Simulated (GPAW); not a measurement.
# Calculated records

Optical response of SiC (Moissanite). Symmetry: P6_3mc, No. 186, hexagonal system. Conventional cell: a = 3.076 Å, b = 3.076 Å, c = 5.048 Å, α = 90.00°, β = 90.00°, γ = 120.00°. Nearest to Si lie 4 C at 1.87 to 1.94 Å. C has 4 Si at 1.87 to 1.94 Å nearest. Farther neighbours are not listed. The calculation used DFT, LDA, plane-wave PAW (GPAW data sets), scalar-relativistic, RPA, optical limit (and 2 further levels or steps) in GPAW 26.7.0, with response mesh 12×12×6, line width 0.1 eV, local field cutoff 80 eV, cutoff 400 eV, RPA kernel in one of its runs. The electronic dielectric constant ε∞, mean over x, y and z (by symmetry where fewer were run) (RPA) is 6.83. The main peak of Im epsilon, first axis is 6.18 eV. It took 3 runs, 75 s in all on 1 thread of Arm Neoverse V1, shared host (the runs of this entry). At this level (LDA, RPA) SiC has a mean ε∞ = 6.83 and n = 2.59 at 1550 nm (E ∥ x), and Im ε peaks at 6.2 eV (E ∥ x). On the mesh the gap is 2.20 eV and the least direct gap 3.97 eV, so on this mesh the band edges lie at different points. Excitons and phonon-assisted transitions are missing; LDA gaps are as a rule too small, which pulls the onset down and ε∞ up. Distinct maxima of Im ε, read by a parabola through the highest points, lie at 6.18 eV (17), 7.26 eV (17), 7.93 eV (12) and 9.05 eV (10) for E ∥ x.

```xyz
4
Lattice="3.0760 0.0000 0.0000 -1.5380 2.6639 0.0000 0.0000 0.0000 5.0480" Properties=species:S:1:pos:R:3 pbc="T T T"
Si    1.5380    0.8880    2.5240
Si    0.0000    1.7759    0.0000
C     1.5380    0.8880    4.4675
C     0.0000    1.7759    1.9435
```

[Machine, clock and banner lines and Python warnings are left out of the logs.]

[Logs are printed without paths, hosts, clocks, repeated set-up lines and the standing remarks that a program may print on its own settings, such as how far it seeks lower states.]

[Hosts, paths, dates, database ids (printed as entryN), source tags and the programs' standing remarks are cut or masked in the printed files.]
